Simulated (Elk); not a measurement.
## SrCrO3: spin-resolved bands and density of states

Wanted: the exchange-split electronic structure of SrCrO3.

Calculated with Elk 11.2.3 (patched build); LDA (Perdew-Wang); all-electron APW+lo, Dirac cores, scalar-relativistic bands.

### 1. The structure

It takes space group Pm-3m (No. 221, cubic). The conventional cell has a = 3.893 Å, b = 3.893 Å, c = 3.893 Å, α = 90.00°, β = 90.00°, γ = 90.00°. Sr has 12 O at 2.75 Å nearest. Cr has 6 O at 1.95 Å nearest. O has 2 Cr at 1.95 Å and 4 Sr at 2.75 Å nearest. Farther neighbours and most contacts between anions are not listed.

The cell comes from a database of computed structures and need not be the stable phase.

### 2. Ground-state run

Bands and densities of states are read from a converged potential, so the magnetic state comes first.

This is the lowest of the starts that converged (ferro +).

Moments are seeded by fields in the spheres (the last three columns under atoms), set against the wanted direction and reduced each loop.

elk.in reads:

```
tasks
  0

xctype
  3

rgkmax
  7.0

nempty
  14

swidth
  0.002

reducebf
  0.6

epsengy
  1e-05

maxscl
  100

lmaxi
  3

spinpol
  .true.

sppath
  './'

avec
  7.35708930730 0.00000000000 0.00000000000
  0.00000000000 7.35708930730 0.00000000000
  0.00000000000 0.00000000000 7.35708930730

atoms
  3
  'Sr.in'
  1
  0.5000000000 0.5000000000 0.5000000000   0.000000 0.000000 0.000000
  'Cr.in'
  1
  0.0000000000 0.0000000000 0.0000000000   0.000000 0.000000 -0.450000
  'O.in'
  3
  0.5000000000 0.0000000000 0.0000000000   0.000000 0.000000 0.000000
  0.0000000000 0.5000000000 0.0000000000   0.000000 0.000000 0.000000
  0.0000000000 0.0000000000 0.5000000000   0.000000 0.000000 0.000000

ngridk
  6 6 6
```

The run is started by

```console
$ OMP_NUM_THREADS=2 elk
```

Numbers of over 12 decimals in the logs are rounded to 6 here.

Log:

```text
┌─────────────────────────┐
│ Elk code version 11.2.3 │
└─────────────────────────┘

All units are atomic (Hartree, Bohr, etc.)

┌─────────────────────────────────────────────────┐
│ Ground-state run starting from atomic densities │
└─────────────────────────────────────────────────┘

Lattice vectors :
   7.357089307       0.000000000       0.000000000
   0.000000000       7.357089307       0.000000000
   0.000000000       0.000000000       7.357089307

Species : 1 (Sr)
 parameters loaded from : Sr.in
 name : strontium
 nuclear charge    :   -38.00000000
 electronic charge :    38.00000000
 atomic mass :    159721.4892
 muffin-tin radius :    2.600000000
 number of radial points in muffin-tin :    597
 inner part over the whole radius :   0.9909106339E-02
 number on inner part of muffin-tin    :    424
 approximate nuclear radius :   0.8067967193E-04
 number of mesh points to nuclear radius :    208
 atomic positions (lattice), magnetic fields (Cartesian) :
  1 :   0.00000000  0.00000000  0.00000000    0.00000000  0.00000000  0.00000000

Species : 2 (Cr)
 parameters loaded from : Cr.in
 name : chromium
 nuclear charge    :   -24.00000000
 electronic charge :    24.00000000
 atomic mass :    94783.09202
 muffin-tin radius :    2.073454088
 number of radial points in muffin-tin :    497
 inner part over the whole radius :   0.9978945515E-02
 number on inner part of muffin-tin    :    349
 approximate nuclear radius :   0.6987106690E-04
 number of mesh points to nuclear radius :    166
 atomic positions (lattice), magnetic fields (Cartesian) :
  1 :   0.50000000  0.50000000  0.50000000    0.00000000  0.00000000 -0.45000000

Species : 3 (O)
 parameters loaded from : O.in
 name : oxygen
 nuclear charge    :   -8.000000000
 electronic charge :    8.000000000
 atomic mass :    29165.12205
 muffin-tin radius :    1.555090566
 number of radial points in muffin-tin :    297
 inner part over the whole radius :   0.9680561950E-02
 number on inner part of muffin-tin    :    203
 approximate nuclear radius :   0.5115538663E-04
 number of mesh points to nuclear radius :     88
 atomic positions (lattice), magnetic fields (Cartesian) :
  1 :   0.00000000  0.50000000  0.50000000    0.00000000  0.00000000  0.00000000
  2 :   0.50000000  0.00000000  0.50000000    0.00000000  0.00000000  0.00000000
  3 :   0.50000000  0.50000000  0.00000000    0.00000000  0.00000000  0.00000000

Total number of atoms per unit cell :    5
Total muffin-tin volume :    158.2201399
 ratio of muffin-tin to unit cell volume :   0.3973229766

Spin treatment :
 spin-polarised
 global magnetic field (Cartesian) :    0.000000000       0.000000000       0.000000000
 collinear magnetisation in z-direction

Number of Bravais lattice symmetries :   48
Number of crystal symmetries         :   48
Crystal has inversion symmetry
Real symmetric eigensolver will be used

k-point grid :      6     6     6
k-point offset :    0.000000000       0.000000000       0.000000000
k-point set is reduced with full crystal symmetry group
Total number of k-points :       20

Muffin-tin radius times maximum |G+k| :    7.000000000
 using average radius
Maximum |G+k| for APW functions       :    3.747834641
Maximum (1/2)|G+k|²                   :    7.023132248
Maximum |G| for potential and density :    12.00000000
Constant for pseudocharge density :    8
 order of it for each species :   15  15  15
 order of it for pair densities of each species (exact exchange by exxq0 0: 15) :   15  12   5
Radial integration step length :    1

G-vector grid sizes :     30    30    30
Number of G-vectors :    11633

Maximum angular momentum used for
 APW functions            :    8
 outer part of muffin-tin :    6
 inner part of muffin-tin :    3

Number of empty states         :     70
Total number of valence states :    184
Total number of core states    :     44

Third-order local-orbitals added for an l without core states : T
Total number of local-orbitals :     55

Exchange-correlation functional :      3     0     0
 Perdew-Wang/Ceperley-Alder, Phys. Rev. B 45, 13244 (1992)
 gradient requirement :    0
 local density approximation (LDA)

Smearing type :    3
 Fermi-Dirac
Smearing width :   0.2000000000E-02
Effective electronic temperature (K) :    631.5500496

Mixing type :    3
 Broyden mixing, J. Phys. A: Math. Gen. 17, L317 (1984)

Kohn-Sham potential initialised from atomic data

┌──────────────────────────────┐
│ Self-consistent loop started │
└──────────────────────────────┘

┌─────────────────┐
│ Loop number : 1 │
└─────────────────┘

Energies :
 Fermi                       :     0.262456
 sum of occupied eigenvalues :     -2595.9438044065
 electron kinetic            :      4549.0288616655
 core electron kinetic       :      4355.2720301128
 Coulomb                     :     -8826.1227601511
 Coulomb potential           :     -6922.3947316532
 nuclear-nuclear             :     -620.86754846010
 electron-nuclear            :     -9502.3010959027
 Hartree                     :      1297.0458842117
 Madelung                    :     -5364.9253943245
 xc potential                :     -222.50573755449
 xc effective B-field        :    -0.60101529237538E-01
 external B-field            :      0.000000
 exchange                    :     -165.32190100007
 correlation                 :     -7.190299
 electron entropic           :    -0.85112961649296E-03
 total energy                :     -4449.6069494574
 (external B-field energy excluded from total)

Density of states at Fermi energy :    63.70222125
 (states/Hartree/unit cell)

Estimated indirect band gap :   0.2799204687E-02
 from k-point 10 to k-point 1
Estimated direct band gap   :   0.4566003325E-02
 at k-point 7

Charges :
 core                        :    44.00000000
 valence                     :    42.00000000
 interstitial                :    6.757066274
 muffin-tins (core leakage)
  species : 1 (Sr)
   atom 1                    :    35.90601797     (  0.2479066919E-04)
  species : 2 (Cr)
   atom 1                    :    20.45731390     ( -0.3443202825E-05)
  species : 3 (O)
   atom 1                    :    7.626533952     ( -0.4140856944E-05)
   atom 2                    :    7.626533952     ( -0.4140856944E-05)
   atom 3                    :    7.626533952     ( -0.4140856944E-05)
 total in muffin-tins        :    79.24293373
 total calculated charge     :    85.99944848
 total charge                :    86.00000000
 error                       :   0.5515229846E-03

Moments :
 interstitial                :   0.3210677888
 muffin-tins
  species : 1 (Sr)
   atom 1                    :   0.1926602980E-01
  species : 2 (Cr)
   atom 1                    :    1.586920160
  species : 3 (O)
   atom 1                    :   0.1691662705E-01
   atom 2                    :   0.1691662705E-01
   atom 3                    :   0.1691662705E-01
 total in muffin-tins        :    1.656936071
 total moment                :    1.978003859

[... earlier loops left out ...]

┌──────────────────┐
│ Loop number : 21 │
└──────────────────┘

Energies :
 Fermi                       :     0.258889
 sum of occupied eigenvalues :     -2589.1381850927
 electron kinetic            :      4553.8950207043
 core electron kinetic       :      4355.3778909245
 Coulomb                     :     -8831.1442196570
 Coulomb potential           :     -6914.7549656035
 nuclear-nuclear             :     -620.86754846010
 electron-nuclear            :     -9520.0797064078
 Hartree                     :      1309.8030352109
 Madelung                    :     -5373.7667368552
 xc potential                :     -228.22157307051
 xc effective B-field        :    -0.56667033075776E-01
 external B-field            :      0.000000
 exchange                    :     -165.27190692811
 correlation                 :     -7.182993
 electron entropic           :    -0.12203332307716E-02
 total energy                :     -4449.7053189029
 (external B-field energy excluded from total)

Density of states at Fermi energy :    86.13946942
 (states/Hartree/unit cell)

Estimated indirect band gap :   0.1531043227E-02
 from k-point 14 to k-point 17
Estimated direct band gap   :   0.7052532090E-02
 at k-point 4

Charges :
 core                        :    44.00000000
 valence                     :    42.00000000
 interstitial                :    7.180622737
 muffin-tins (core leakage)
  species : 1 (Sr)
   atom 1                    :    35.99594553     (  0.2371892657E-04)
  species : 2 (Cr)
   atom 1                    :    21.91338804     ( -0.3443306980E-05)
  species : 3 (O)
   atom 1                    :    6.970014566     ( -0.4138048164E-05)
   atom 2                    :    6.970014566     ( -0.4138048164E-05)
   atom 3                    :    6.970014566     ( -0.4138048164E-05)
 total in muffin-tins        :    78.81937726
 total calculated charge     :    85.99970134
 total charge                :    86.00000000
 error                       :   0.2986598192E-03

Moments :
 interstitial                :   0.1456404478
 muffin-tins
  species : 1 (Sr)
   atom 1                    :   0.3269545838E-02
  species : 2 (Cr)
   atom 1                    :    1.608047366
  species : 3 (O)
   atom 1                    :   0.2822888865E-01
   atom 2                    :   0.2822888865E-01
   atom 3                    :   0.2822888865E-01
 total in muffin-tins        :    1.696003578
 total moment                :    1.841644025

┌──────────────────────────────┐
│ Self-consistent loop stopped │
└──────────────────────────────┘

Wrote STATE.OUT
```

Run time: 2.2 min. Hardware: 2 threads of Arm Neoverse V2, shared host; peak memory 0.16 GiB.

Spin moment in the muffin-tin sphere by atom:

```csv
atom,spin moment in the muffin-tin sphere (μB)
Sr1,0.00
Cr2,1.61
O3,0.03
O4,0.03
O5,0.03
```

This step gave:

```yaml
density_of_states_at_the_fermi_level: 3.166 states/eV/cell
moment_between_the_spheres: 0.1456 μB
magnetization: 1.842 μB
final_state: ferromagnetic
```

### 3. Levels along a path and on the mesh

The potential is kept. Point names follow a standard table for this cell's lattice and can differ from other conventions. The density of states is interpolated from the levels on the mesh (so its value at the Fermi level can differ from the smeared one of the ground-state run), and the bands are solved anew along a path of special points.

elk.in, as its differences from that of step 2:

```diff
@@ -1,3 +1,7 @@
 tasks
-  0
+  10
+  20
+  15
+  33
+  73
 
@@ -45,3 +49,3 @@
   1
-  0.0000000000 0.0000000000 0.0000000000   0.000000 0.000000 -0.450000
+  0.0000000000 0.0000000000 0.0000000000   0.000000 0.000000 -0.000450
   'O.in'
@@ -54 +58,22 @@
   6 6 6
+
+wplot
+  300 60 1
+  -0.35000 0.25000
+
+plot1d
+  7 84
+  0.00000000 0.00000000 0.00000000
+  0.00000000 0.50000000 0.00000000
+  0.50000000 0.50000000 0.00000000
+  0.00000000 0.00000000 0.00000000
+  0.50000000 0.50000000 0.50000000
+  0.00000000 0.50000000 0.00000000
+  0.50000000 0.50000000 0.50000000
+
+plot3d
+  0 0 0
+  1 0 0
+  0 1 0
+  0 0 1
+  20 20 20
```

The run is started by

```console
$ OMP_NUM_THREADS=2 elk
```

Log:

```text
┌─────────────────────────────────┐
│ Elk code version 11.2.3 started │
└─────────────────────────────────┘

┌───────────────────┐
│ Current task : 10 │
└───────────────────┘
Info(checkmt): changed muffin-tin radius of species 2 (Cr) from   2.4000 to   2.0735
Info(checkmt): changed muffin-tin radius of species 3 (O) from   1.8000 to   1.5551

Info(findsymcrys): atomic basis shift (lattice) :
  0.5000000000      0.5000000000      0.5000000000
See GEOMETRY.OUT for new atomic positions

Info(writedos):
 Total density of states written to TDOS.OUT

 Partial density of states written to PDOS_Sss_Aaaaa.OUT
 for all species and atoms

 Spin-quantisation axis :    0.000000000       0.000000000       1.000000000

 Eigenvalues of a random matrix symmetrised with the site
 symmetries in the Yₗₘ basis written to ELMIREP.OUT for all
 species and atoms. Degenerate eigenvalues correspond to
 irreducible representations of each site symmetry group

 Interstitial density of states written to IDOS.OUT

 Fermi energy is at zero in plots

 DOS units are states/Hartree/unit cell

┌───────────────────┐
│ Current task : 20 │
└───────────────────┘

Info(bandstr):
 Band structure plot written to BAND.OUT

 Fermi energy is at zero in plot

 Vertex location lines written to BANDLINES.OUT

┌───────────────────┐
│ Current task : 15 │
└───────────────────┘

Info(writelsj):
 muffin-tin L, S and J expectation values written to LSJ.OUT

┌───────────────────┐
│ Current task : 33 │
└───────────────────┘

Info(rhoplot): 3D density plot written to RHO3D.OUT

┌───────────────────┐
│ Current task : 73 │
└───────────────────┘

Info(vecplot):
 3D magnetisation density written to MAG3D.OUT

┌──────────────────┐
│ Elk code stopped │
└──────────────────┘
```

Run time: 69 s. Hardware: 2 threads; peak memory 0.25 GiB; 2.1 min of CPU time.

Electronic bands along the path, in eV, zero at the Fermi level; # counts the bands kept:

```csv
point,up #10,up #11,up #12,up #13,down #9,down #10,down #11,down #12
Γ,-1.67,-1.67,-1.67,0.07,-1.61,-0.21,-0.21,-0.21
0.45 of the way,-1.78,-0.59,-0.59,0.07,-1.86,-0.17,0.67,0.67
X,-1.75,0.08,0.16,0.16,-2.04,-0.12,1.27,1.48
0.55 of the way,-0.46,0.09,0.11,0.91,-1.66,0.89,1.47,1.55
M,0.07,0.07,0.21,1.07,-1.18,1.46,1.46,1.75
halfway,-0.56,-0.49,-0.40,0.76,-1.85,0.73,0.85,1.04
Γ,-1.67,-1.67,-1.67,0.07,-1.61,-0.21,-0.21,-0.21
halfway,-0.41,-0.27,-0.26,2.42,-1.72,1.05,1.15,1.15
R,0.46,0.46,0.46,4.27,-1.10,1.94,1.94,1.95
halfway,-0.23,0.11,0.20,2.38,-1.63,1.19,1.58,1.62
X,-1.75,0.08,0.16,0.16,-2.04,-0.12,1.27,1.48
0.53 of the way,-0.15,0.13,0.22,2.58,-1.55,1.27,1.60,1.65
R,0.46,0.46,0.46,4.27,-1.10,1.94,1.94,1.95
```

The density of states has structure finer than the step of the table below, so its rows give means over 0.5 eV, whole bins alone (the curve runs from -9.52 to 6.75 eV). Peaks (eV: height): up -5.66: 2.60, -4.73: 3.83, -2.39: 3.68, 0.05: 4.88; down -5.28: 2.75, -4.57: 3.69, -2.29: 3.76, 1.41: 4.12; Sr1 p up -4.73: 0.0624, -2.50: 0.0365, 0.11: 0.0135; Sr1 p down -4.63: 0.0682, -2.34: 0.0352; Cr2 d up -5.66: 0.721, 0.05: 3.28.

The density of states by energy, zero at the Fermi level; means over each step; 7 of 8 lines; values in states/eV/cell:

```csv
energy (eV),up,down,Sr1 p up,Sr1 p down,Cr2 d up,Cr2 d down,O3 p up
-7.5,0,0,0,0,0,0,0
-7.0,0.00278,0,0,0,5.3e-5,0,4.7e-4
-6.5,0.644,0.133,2.2e-4,1.9e-5,0.0830,0.00605,0.104
-6.0,1.47,1.19,0.00289,7.8e-4,0.317,0.139,0.226
-5.5,2.06,1.52,0.0143,0.00551,0.493,0.316,0.303
-5.0,2.67,2.31,0.0455,0.0226,0.420,0.361,0.419
-4.5,2.44,2.89,0.0353,0.0510,0.427,0.274,0.368
-4.0,1.21,1.58,0.0117,0.0252,0.267,0.196,0.179
-3.5,1.07,1.31,0.00666,0.0130,0.160,0.147,0.182
-3.0,0.783,0.992,0.00607,0.00726,0.0774,0.0675,0.148
-2.5,2.88,2.26,0.0298,0.0251,0.211,0.0788,0.586
-2.0,1.81,2.58,0.00845,0.0165,0.0795,0.0811,0.403
-1.5,1.11,1.12,0.00123,0.00169,0.119,0.00665,0.239
-1.0,0.760,0.110,0.00132,2.1e-5,0.445,1.6e-4,0.0647
-0.5,1.28,6.3e-4,0.00265,0,0.811,5.1e-4,0.0960
0.0,3.56,0.247,0.00991,3.7e-5,2.38,0.192,0.249
0.5,0.647,0.935,0.00227,5.3e-4,0.487,0.693,0.0282
1.0,0.614,1.62,1.0e-4,0.00162,0.460,1.19,0.0242
1.5,0.583,3.27,7.1e-5,0.00521,0.407,2.47,0.0335
2.0,0.431,0.898,2.0e-5,9.9e-4,0.284,0.709,0.0304
2.5,0.521,0.648,1.0e-4,2.3e-5,0.330,0.485,0.0410
3.0,0.515,0.458,4.3e-5,3.5e-5,0.316,0.325,0.0472
3.5,0.579,0.564,0,1.0e-4,0.347,0.384,0.0623
4.0,0.357,0.559,0,8.3e-5,0.212,0.368,0.0417
4.5,0.00771,0.589,0,0,0.00455,0.380,8.8e-4
5.0,0.0104,0.221,1.1e-5,2.5e-6,0,0.137,6.7e-5
5.5,0.122,0.109,5.4e-4,4.2e-4,1.0e-4,1.4e-4,0.00176
6.0,0.279,0.267,0.00224,0.00206,4.8e-4,6.4e-4,0.00625
```

### 4. Results

```yaml
state: ferromagnetic
largest_moment: 1.61 μB
```

**Reading.** Right at the Fermi level (the table gives means over its steps) the density of states is 4.6 states/eV a cell for spin up and 0.23 for spin down. Within the window shown, the centres of the Cr2 d states of the two spins lie 1.5 eV apart, a rough measure of the splitting of the spins. The state is the lowest of the starts that converged; no opposed start was among them. These are Kohn–Sham levels without spin–orbit coupling.

[Logs and program files are shortened in this print: banners, set-up blocks, solver, clock and traceback lines can be left out without a mark of their own.]

[Logs are printed without paths, hosts, clocks, repeated set-up lines and the standing remarks that a program may print on its own settings, such as how far it seeks lower states.]

[Hosts, paths, dates, database ids (printed as entryN), source tags and the programs' standing remarks are cut or masked in the printed files.]

[Where a cell is said to come from a database of computed structures, the database is the Materials Project.]
